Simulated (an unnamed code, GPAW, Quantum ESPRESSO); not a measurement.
## Monolayer T-SnBr2: surface electronic structure

Wanted: the bands by layer, the work function or ionisation potential, and valence spectra of monolayer T-SnBr2.

Main program and level: unnamed code, Quantum ESPRESSO 7.5 and GPAW 26.7.0; DFT, PBEsol, plane-wave PAW, default files, scalar-relativistic, in the first sound run; inputs show where later runs differ.

## Step 1: Starting point

Symmetry: P-3m1, No. 164, trigonal system. The conventional cell has a = 4.330 Å, b = 4.330 Å, c = 6.560 Å, α = 90.00°, β = 90.00°, γ = 120.00°. Sn has 6 Br at 3.01 Å nearest. Nearest to Br lie 3 Sn at 3.01 Å. Farther neighbours and most contacts between anions are not listed.

## Step 2: The crystal that the slab is cut from

The crystal itself, as given and without relaxation, is the reference for what the surface changes.

input.yaml

```yaml
crystal:
  lattice:
    - [4.3298098377, 0.0, 0.0]
    - [-2.1649049189, 3.749725313, 0.0]
    - [0.0, 0.0, 6.55990546]
  atoms:
    - { symbol: Sn, position: [0.0, 0.0, 0.5] }
    - { symbol: Br, position: [0.3333333333, 0.6666666667, 0.75500383] }
    - { symbol: Br, position: [0.6666666667, 0.3333333333, 0.24499617] }
kpoints:
  mp_grid: { grid: [6, 6, 4] }
scf:
  occupations: { method: fermi_dirac, width: 0.02 }
  n_extra_bands: 4
hamiltonian:
  xc: pbesol
  pseudopotentials: { kind: paw }
output:
  forces: true
  stress: true
```

Started as:

```bash
$ dft run input.yaml --threads 4 --pin off --max-ram 12288MiB --backend cpu --events-out ev --progress --plain --runs-dir out
```

Numbers of over 12 decimals in the logs are rounded to 6 here.

The log of the run:

```text
scf.n_extra_bands = 4 over 14 filled bands (N_el = 28.0): the run solves 18 bands
Engine: dft, aarch64-unknown-linux-gnu
Pseudopotentials: kind: paw
Pseudopotential: Sn, paw, valence charge 14, recommended cutoff 420 eV (normal), Sn.paw
Pseudopotential: Br, paw, valence charge 7, recommended cutoff 420 eV (normal), Br.paw
Functional definition: PBEsol
  exchange = pbesol_x
  correlation = pbesol_c
Crystal: 3 atoms, lattice volume = 106.504 Å³
Basis set: ecut = 420 eV, 2055 PW (Γ), exchange–correlation on 60×60×90 points (8 copies of the dense FFT grid, shifted against one another)
Bands: 18, of which v1, the nominal top of the filled ones, is band 14 counted from 1 (13 counted from 0)
Symmetry: 12 space group operations
Space group: P-3m1 (ITA 164), of the structure as read, at distance tolerance 4.7e-5 Å
k-points: 24 of 144
Non-local potential: Sn, projectors of the file, l = 0: 2, l = 1: 2, l = 2: 2, l = 3: 2
Non-local potential: Br, projectors of the file, l = 0: 2, l = 1: 2, l = 2: 2
PAW form: soft (Blöchl's): semilocal exchange-correlation on the pseudo side does not see the compensation charge
PAW frozen core: Sn, regenerated for the run's functional, and the local potential with it (the file was generated under x = pbe(κ = 0.804, μ = 0.219515), c = pbe(β = 0.066725))
PAW frozen core: Br, regenerated for the run's functional, and the local potential with it (the file was generated under x = pbe(κ = 0.804, μ = 0.219515), c = pbe(β = 0.066725))
PAW one-centre angular grid: Sn, 590 points (default); XC on 64 Gauss nodes
PAW one-centre angular grid: Br, 110 points (default); XC on 64 Gauss nodes
Initial density: superposition of atomic densities (neutral atoms: chi_scale 0, normalization atom), corrected by the library's trained network
Initial wavefunctions: pseudopotential atomic-orbital guess
Functional: x = pbesol(κ = 0.804, μ = 0.123457), c = pbesol(β = 0.046)
SCF iter   1: F=—  HF=-11424.915129 eV  |F-HF|=—  |Δ(HF+E_count)|=         —  Δρ=2.03e-3  dr2=6.54e-3  ethr=1.77e-3  ⟨swp⟩=7.3  Hψ=2540  notcnv=0
preconditioner: auto → Resta (q_TF=auto, 2.184 Å⁻¹)  ε∞=3.6  [insulator: Δε(μ)=1.797 eV  Ē_g=9.465 eV  σ=0.020 eV  W_gap=1.00  n_scr=22 (ndim 8)  ℏωp=15.3 eV  f_vac=0.086  D(μ)=0.00/eV (n_scr^D=0)  ε∞_Penn≈3.6]
SCF iter   2: F=—  HF=-11424.911908 eV  |F-HF|=—  |Δ(HF+E_count)|=   3.22e-3  Δρ=1.11e-3  dr2=1.24e-3  ethr=2.34e-5  ⟨swp⟩=2.1  Hψ=935  notcnv=0
SCF iter   3: F=—  HF=-11424.911826 eV  |F-HF|=—  |Δ(HF+E_count)|=   8.20e-5  Δρ=3.12e-4  dr2=8.38e-5  ethr=4.42e-6  ⟨swp⟩=2.0  Hψ=862  notcnv=0
SCF iter   4: F=—  HF=-11424.911804 eV  |F-HF|=—  |Δ(HF+E_count)|=   2.16e-5  Δρ=1.26e-4  dr2=1.33e-5  ethr=2.99e-7  ⟨swp⟩=2.0  Hψ=768  notcnv=0
SCF iter   5: F=—  HF=-11424.911816 eV  |F-HF|=—  |Δ(HF+E_count)|=   1.23e-5  Δρ=3.54e-5  dr2=1.30e-6  ethr=4.76e-8  ⟨swp⟩=2.0  Hψ=768  notcnv=0
SCF iter   6: F=-11424.911816 eV  HF=-11424.911816 eV  |F-HF|=2.39e-8  |Δ(HF+E_count)|=   1.37e-7  Δρ=7.64e-6  dr2=6.97e-8  ethr=3.57e-10  ⟨swp⟩=4.0  Hψ=1973  notcnv=0
SCF 1 converged in 6 iterations: F = -11424.911816 eV  dr2 = 6.97e-8
  greatest PAW one-centre occupation: 0.993 electrons in one spin orbital (limit 2), on the Sn atom at site 0 (counted from 0), in its partial waves of l = 2
SCF converged after 6 iterations
Free energy (F): -11424.911816 eV
Harris-Foulkes:  -11424.911816 eV  (|F-HF|=2.39e-8)
Internal energy: -11424.911816 eV  (E = F + TS)
E sigma→0 (E₀):  -11424.911816 eV
Fermi energy:    4.037541 eV
--- Per-component energies (eV) ---
  E_band       = -212.762938
  E_kinetic    = 449.550248
  E_local      = -1955.167760  (includes V_loc(G=0)·N_el)
  E_nonlocal   = 109.525807
  E_hartree    = 927.915931
  E_xc         = -901.988700
  E_vxc        = -303.545017  (∫ρ·V_xc dr)
  E_paw        = -8465.336528  (= ΣΔE_a)
  E_vpaw       = -368.958278  (= ΣTr[D̂ρ^β])
  E_aug_tail   = -0.000001  (compensation charges beyond the density's cutoff)
  E_ewald      = -1589.880193
  E_core_change = 0.469380  (= ΣΔE_core)
  E_smearing   = -0.000000  (= −TS)
  E_closure    = -0.000000  (closes the sum)
  Σ components = -11424.911816   (vs F -11424.911816, Δ=0.00e0)
--- Forces (eV/Å), atoms counted from 1 ---
  atom   1  Sn     0.00000000     0.00000000     0.00000000
  atom   2  Br    -0.00000000    -0.00000000    -0.14092282
  atom   3  Br     0.00000000     0.00000000     0.14092282
  max |Σ_I F_I| component: 3.70e-17 eV/Å
--- Stress (GPa, compression-positive) ---
       -0.889398       0.000000      -0.000000
        0.000000      -0.889398      -0.000000
       -0.000000      -0.000000      -0.749647
  P = ⅓ Tr σ = -0.8428 GPa (-8.428 kbar)
```

Elapsed: 0.74 s, on 4 threads of Arm Neoverse V2, shared host; peak memory 0.39 GiB; 2.4 s of CPU time.

The column dr2 measures how far the density is from self-consistency, as an energy; F and HF (Harris–Foulkes) agree once it is small.

Numbers from this step:

* free energy: -11424.9118 eV
* Fermi energy: 4.038 eV
* gap by band count: 1.827 eV
* symmetry operations: 12
* pressure: -0.8428 GPa

Forces of up to 0.14 eV/Å remain, so this geometry is not at rest at this level.

## Step 3: Relaxing the atoms

System of this step: SnBr2. The cell holds 3 atoms: 2 Br and 1 Sn. Its edges and angles: a = 4.330 Å, b = 4.330 Å, c = 18.346 Å, α = 90.0°, β = 90.0°, γ = 120.0°. It derives from SnBr2. How the cell was made: sheets cut from a layered crystal; 1 sheet. Regions: L1, 1 atom (1 Br); L2, 1 atom (1 Sn); L3, 1 atom (1 Br). Vacuum lies along c.

Levels and vacuum steps follow bond lengths, so the atoms are relaxed first. A dispersion term is on.

input.yaml

```yaml
crystal:
  lattice:
    - [4.329809838, 0.0, 0.0]
    - [-2.164904919, 3.749725313, 0.0]
    - [0.0, 0.0, 18.3456020335]
  atoms:
    - { symbol: Br, position: [0.333333333, 0.666666667, 0.591182672] }
    - { symbol: Sn, position: [0.0, 0.0, 0.5] }
    - { symbol: Br, position: [0.666666667, 0.333333333, 0.408817328] }
kpoints:
  mp_grid: { grid: [6, 6, 1] }
scf:
  occupations: { method: fermi_dirac, width: 0.02 }
  n_extra_bands: 8
hamiltonian:
  xc: pbesol
  pseudopotentials: { kind: paw }
  dispersion: d3bj
output:
  forces: true
  write_potential: true
  volumetric_format: []
relax:
  f_tol: 0.03
  max_steps: 45
```

The log of the run:

```text
[...]
Crystal: 3 atoms, lattice volume = 297.852 Å³
Basis set: ecut = 420 eV, 5863 PW (Γ), exchange–correlation on 60×60×250 points (8 copies of the dense FFT grid, shifted against one another)
Bands: 22, of which v1, the nominal top of the filled ones, is band 14 counted from 1 (13 counted from 0)
Symmetry: 12 space group operations
[...]
k-points: 7 of 36
[...]
SCF iter   1: F=—  HF=-11425.315050 eV  |F-HF|=—  |Δ(HF+E_count)|=         —  Δρ=1.33e-3  dr2=1.59e-2  ethr=1.77e-3  ⟨swp⟩=8.4  Hψ=1022  notcnv=0
[...]
SCF iter   6: F=-11425.311491 eV  HF=-11425.311491 eV  |F-HF|=4.78e-8  |Δ(HF+E_count)|=   6.07e-7  Δρ=4.32e-6  dr2=8.91e-8  ethr=5.64e-9  ⟨swp⟩=8.9  Hψ=1091  notcnv=0
SCF 1 converged in 6 iterations: F = -11425.311491 eV  dr2 = 8.91e-8
[...]
relax step   1: F+E_penalty+E_count = -11425.31149105 eV  Δ(F+E_penalty+E_count) = +0.000e0 eV  max|allowed force component| = 1.787e-1 eV/Å  Δτ_max = 0.0000 Å  (6 SCF iters, dr2 threshold 2.25e-5 eV, accepted)
[...]
iter 1 solved again at ethr=2.46e-5 eV; its pass at ethr=3.10e-3 eV (dr2=6.89e-3 eV) is discarded
[...]
SCF iter   5: F=-11425.319334 eV  HF=-11425.319334 eV  |F-HF|=3.43e-8  |Δ(HF+E_count)|=   1.98e-6  Δρ=1.31e-5  dr2=6.14e-7  ethr=7.13e-9  ⟨swp⟩=10.1  Hψ=1133  notcnv=0
SCF 2 converged in 5 iterations: F = -11425.319334 eV  dr2 = 6.14e-7
relax step   2: F+E_penalty+E_count = -11425.31933442 eV  Δ(F+E_penalty+E_count) = -7.843e-3 eV  max|allowed force component| = 5.571e-2 eV/Å  Δτ_max = 0.0630 Å  (5 SCF iters, dr2 threshold 2.00e-6 eV, accepted)
SCF iter   1: F=—  HF=-11425.320247 eV  |F-HF|=—  |Δ(HF+E_count)|=         —  Δρ=1.95e-4  dr2=4.13e-4  ethr=1.59e-5  ⟨swp⟩=4.3  Hψ=442  notcnv=0  defer=17
[...]
SCF iter   5: F=-11425.320155 eV  HF=-11425.320155 eV  |F-HF|=7.39e-10  |Δ(HF+E_count)|=   5.06e-8  Δρ=2.24e-6  dr2=1.65e-8  ethr=3.57e-10  ⟨swp⟩=10.7  Hψ=1006  notcnv=0
SCF 3 converged in 5 iterations: F = -11425.320155 eV  dr2 = 1.65e-8
relax step   3: F+E_penalty+E_count = -11425.32015548 eV  Δ(F+E_penalty+E_count) = -8.211e-4 eV  max|allowed force component| = 1.966e-3 eV/Å  Δτ_max = 0.0153 Å  (5 SCF iters, accepted)
NSCF: frozen V_eff on 7 k-points
the band table was solved once a step of the walk had ended and its energy, with any forces and stress, was formed, with the checks that follow a solve (1244 applications of the Hamiltonian). They found nothing against the state; the energy, forces and stress were not computed again (output.eigenvalues in the input reference)
WARN: The output density's exchange-correlation potential varies sharply where the density is thin. Do not read a vacuum level from v_tot or v_xc, or from such a field of the output density. On a cell that repeats whose density bears no net charge and no dipole along the vacuum's axis use v_es (v_loc + v_h of the components); under efield.dipole_correction with no amplitude use v_es + v_field, which holds any externa [...]
SCF converged after 5 iterations
Free energy (F): -11425.320155 eV
[...]
Internal energy: -11425.320155 eV  (E = F + TS)
E sigma→0 (E₀):  -11425.320155 eV
Fermi energy:    -1.986608 eV
[...]
--- Forces (eV/Å), atoms counted from 1 ---
  atom   1  Br     0.00000000    -0.00000000    -0.00196558
  atom   2  Sn     0.00000000     0.00000000     0.00000000
  atom   3  Br     0.00000000     0.00000000     0.00196558
  max |Σ_I F_I| component: 0.00e0 eV/Å
--- Band table (eV; the first three rows and the last of 7) ---
  k-point 0: bands = [... 10 lower, -4.6505, -4.6352, -4.6352, -3.6051, -1.0070, 0.5761, 0.5761, 2.8517, ... 4 higher]
  k-point 1: bands = [... 10 lower, -4.9920, -4.6298, -4.5434, -3.2118, -0.3887, 0.4677, 0.8316, 3.2243, ... 4 higher]
  k-point 2: bands = [... 10 lower, -5.3747, -4.6054, -4.5806, -3.2701, -0.0804, 1.2170, 1.3073, 3.3190, ... 4 higher]
  k-point 6: bands = [... 10 lower, -5.9118, -4.6744, -4.6744, -2.9807, 1.0437, 1.0437, 1.5304, 4.4797, ... 4 higher]
--- Relaxed structure (3 steps of the walk, 3 accepted, 0 SCFs on fresh bases) ---
  F+E_penalty+E_count = -11425.32015548 eV   max|allowed force component| = 1.966e-3 eV/Å
  atoms:
    - { symbol: Br, position: [0.333333, 0.666667, 0.588583] }
    - { symbol: Sn, position: [0, 0, 0.500000] }
    - { symbol: Br, position: [0.666667, 0.333333, 0.411417] }
```

Run time: 2.1 s. Hardware: 4 threads; peak memory 0.53 GiB; 7.2 s of CPU time.

Step by step:

| step | energy less that of the first step (eV) | largest force component (eV/Å) |
| --- | --- | --- |
| 1 | 0.0000 | 0.1787 |
| 2 | -0.0078 | 0.0557 |
| 3 | -0.0087 | 0.0020 |

The run keeps the 12 symmetry operations that it works with, so distortions that break them were not tested.

The atoms that moved most (Å):

| atom | dx | dy | dz | length |
| --- | --- | --- | --- | --- |
| Br1 | 0.000 | 0.000 | -0.048 | 0.048 |
| Br3 | 0.000 | 0.000 | 0.048 | 0.048 |

The relaxed structure:

```xyz
3
Lattice="4.3298 0.0000 0.0000 -2.1649 3.7497 0.0000 0.0000 0.0000 18.3456" Properties=species:S:1:pos:R:3
Br    0.0000    2.4998   10.7979
Sn    0.0000    0.0000    9.1728
Br    2.1649    1.2499    7.5477
```

This step gave:

```yaml
free_energy: -11425.3202 eV
fermi_energy: -1.987 eV
gap_on_the_k_mesh: 1.974 eV
ionisation_potential_upper_face: 6.342 eV
upper_vacuum_level_less_the_lowest_empty_level_kohn_sham_affinity: 4.368 eV
ionisation_potential_lower_face: 6.342 eV
```

The relaxation ends 2.9 meV an atom lower, with a largest force component of 0.0020 eV/Å.

## Step 4: Layer-resolved bands, DOS and potential

The main run: bands along the zone's path, the projected DOS and the planar potential.

input.yaml

```yaml
crystal:
  lattice:
    - [4.3298098378, 0.0, 0.0]
    - [-2.1649049189, 3.7497253131, 0.0]
    - [0.0, 0.0, 18.3456020335]
  atoms:
    - { symbol: Br, position: [0.3333333333, 0.6666666667, 0.5885832214] }
    - { symbol: Sn, position: [0.0, 0.0, 0.5] }
    - { symbol: Br, position: [0.6666666667, 0.3333333333, 0.4114167786] }
kpoints:
  mp_grid: { grid: [6, 6, 1] }
scf:
  occupations: { method: fermi_dirac, width: 0.02 }
  n_extra_bands: 8
hamiltonian:
  xc: pbesol
  pseudopotentials: { kind: paw }
output:
  forces: true
  write_potential: true
  volumetric_format: []
  efg: { contact_densities: true }
  dos:
    projected: true
    de: 0.05
    e_range: [-30, 12]
    method: { smearing: { sigma: 0.12, scheme: gaussian } }
  eigenstates:
    kpoints:
      - [0.33333333, 0.33333333, 0.0]
      - [0.31666667, 0.31666667, 0.0]
      - [0.3, 0.3, 0.0]
      - [0.28333333, 0.28333333, 0.0]
      - [0.26666667, 0.26666667, 0.0]
      - [0.25, 0.25, 0.0]
      # [... 40 more points ...]
      - [0.36666667, 0.26666667, 0.0]
      - [0.35, 0.3, 0.0]
    e_range: [-8.0, 6.0]
    unfold:
      supercell_matrix: [[1, 0, 0], [0, 1, 0], [0, 0, 1]]
      layers:
        axis: 3
        edges: [0.19338, 0.433563, 0.467295, 0.532705, 0.566437, 0.806619]
```

The log of the run:

```text
[...]
Sn: output.efg is read without spin–orbit coupling, which moves field gradients at and beside such atoms by some per cent and up to a factor of two; PAW files take it under magnetization.noncollinear and magnetization.spin_orbit
[...]
Crystal: 3 atoms, lattice volume = 297.852 Å³
Basis set: ecut = 420 eV, 5863 PW (Γ), exchange–correlation on 60×60×250 points (8 copies of the dense FFT grid, shifted against one another)
Bands: 22, of which v1, the nominal top of the filled ones, is band 14 counted from 1 (13 counted from 0)
Symmetry: 12 space group operations
[...]
k-points: 7 of 36
[...]
SCF iter   1: F=—  HF=-11424.898505 eV  |F-HF|=—  |Δ(HF+E_count)|=         —  Δρ=1.30e-3  dr2=1.36e-2  ethr=1.77e-3  ⟨swp⟩=8.3  Hψ=1010  notcnv=0
[...]
SCF iter   6: F=-11424.895777 eV  HF=-11424.895777 eV  |F-HF|=1.39e-8  |Δ(HF+E_count)|=   5.25e-7  Δρ=3.57e-6  dr2=6.23e-8  ethr=3.57e-10  ⟨swp⟩=16.4  Hψ=1417  notcnv=0
SCF 1 converged in 6 iterations: F = -11424.895777 eV  dr2 = 6.23e-8
[...]
SCF converged after 6 iterations
Free energy (F): -11424.895777 eV
[...]
Internal energy: -11424.895777 eV  (E = F + TS)
E sigma→0 (E₀):  -11424.895777 eV
Fermi energy:    -1.986571 eV
[...]
--- Forces (eV/Å), atoms counted from 1 ---
  atom   1  Br    -0.00000000     0.00000000     0.02695598
  atom   2  Sn    -0.00000000     0.00000000     0.00000000
  atom   3  Br     0.00000000    -0.00000000    -0.02695598
  max |Σ_I F_I| component: 2.10e-30 eV/Å
--- PAW observables at the nuclei: V_zz in 10²¹ V/m², potentials from the cell's mean, atoms counted from 1 ---
  atom   1  Br V_zz =    -2.233936   η = 0.0000   by run symmetry: allowed
            electrostatic potential = -4898.452884 V   contact ρ = 292717.788791 e/Å³
  atom   2  Sn V_zz =    +2.425380   η = 0.0000   by run symmetry: allowed
            electrostatic potential = -8159.224233 V   contact ρ = 1234738.503200 e/Å³
  atom   3  Br V_zz =    -2.233936   η = 0.0000   by run symmetry: allowed
            electrostatic potential = -4898.452884 V   contact ρ = 292717.788791 e/Å³
--- Band table (eV; the first three rows and the last of 7) ---
  k-point 0: bands = [... 10 lower, -4.6505, -4.6352, -4.6352, -3.6051, -1.0069, 0.5762, 0.5762, 2.8508, ... 4 higher]
  k-point 1: bands = [... 10 lower, -4.9919, -4.6298, -4.5433, -3.2118, -0.3886, 0.4678, 0.8317, 3.2237, ... 4 higher]
  k-point 2: bands = [... 10 lower, -5.3747, -4.6054, -4.5805, -3.2700, -0.0803, 1.2170, 1.3073, 3.3191, ... 4 higher]
  k-point 6: bands = [... 10 lower, -5.9117, -4.6743, -4.6743, -2.9807, 1.0437, 1.0437, 1.5304, 4.4797, ... 4 higher]
```

Elapsed: 4.5 s, on 4 threads; peak memory 0.59 GiB; 16 s of CPU time.

This step gave:

| Item | Value |
| --- | --- |
| free energy | -11424.8958 eV |
| zero of energy | valence-band maximum |
| share of occupied states in no projected shell | 0.0031 of the occupied states in the window |
| ionisation potential, upper face | 6.341 eV |
| ionisation potential, lower face | 6.341 eV |

A(k,E), total over k along the path and E. Zero: valence-band maximum.

Ten even steps from '_' (0.0 eV⁻¹) to '@' (8.2 eV⁻¹), each cell a mean:
```
----::::::::::..____________________::--==--::::::::::--::--
::------==::....::::::::::::::::::--::______________..::::::
__________::----::::..............__________..........______
________________....____________..::..::........____________
____________________............____________________________
____________________________________________________________
____________________________________________________________
____________________________________________________________
..............________________________________________......
______..............::..__..::::::::::..::::::..::..::..____
________________________..__________________________________
......::::::::......::::::::::::::::::::....................
----::::::::======++%%@@@@@@%%**==::::::::::::::--::::------
______..::::....====..________::----======------::::..______
::::::..::--==--__________________::::____........::::--::::
----==--::..__________________________::::....__....::--==--
____________________________________________________________
____________________________________________________________
____________________________________________________________
____________________________________________________________
__________....::..::::........::..::....____________________
....::::..______________________________..::................
```
Columns: k along the path (Å⁻¹) from 0 to 2.29; rows upwards: E (eV) from -6.71 to 4.48.

A(k,E), top over k along the path and E. Zero: valence-band maximum.

Ten even steps from '0' (0.01 eV⁻¹) to '9' (2.80 eV⁻¹), each cell a mean:
```
221111100000000000112111111112
111221000000001011100000000111
000001111100000000000000010000
000000001100000011110000000000
000000000011011000000000000000
000000000000000000000000000000
000000000000000000000000000000
000000000000000000000000000000
111111100000000000000000000111
000000001111011111111111111100
000000000000000000000000000000
111122211122222222221111111111
332222444579987642212222322333
000122013310000223333222221000
222112320000000001100011112222
333221000000000000011110011233
000000000000000000000000000000
000000000000000000000000000000
000000000000000000000000000000
000000000000000000000000000000
000000000000000000000000000000
000000000000000000000000000000
```
Columns: k along the path (Å⁻¹) from 0 to 2.29; rows upwards: E (eV) from -6.71 to 4.48.

A(k,E), middle over k along the path and E. Zero: valence-band maximum.

Ten even steps from '0' (0.00 eV⁻¹) to '9' (1.31 eV⁻¹), each cell a mean:
```
554344431000000001589866676655
799995326678778778500000002567
000013566655454420000111222000
000000012100000023232111100000
000000000011111100000000000000
000000000000000000000000000000
000000000000000000000000000000
000000000000000000000000000000
111111100000000000000000000111
000111111121112222222221222100
000000000000100000000000000000
000111110011111111000000000000
111101111244444321111111111111
000011013300000122233222221000
111224430000000001200011122211
545321000000000000022211122355
000000000000000000000001000000
000000000000000000000000000000
000000000000000000000000000000
000000000000000000000000000000
000014455654445655442000000000
445531000000000000012544444444
```
Columns: k along the path (Å⁻¹) from 0 to 2.29; rows upwards: E (eV) from -6.71 to 4.48.

(Part 1 of 8 ends here.)

[Logs are printed without paths, hosts, clocks, repeated set-up lines and the standing remarks that a program may print on its own settings, such as how far it seeks lower states.]

[Hosts, paths, dates, database ids (printed as entryN), source tags and the programs' standing remarks are cut or masked in the printed files.]

[Maps of the electrostatic potential energy from the unnamed code leave out the sawtooth potential of an applied field or a dipole correction, so their vacuum need not be flat; work functions include it.]
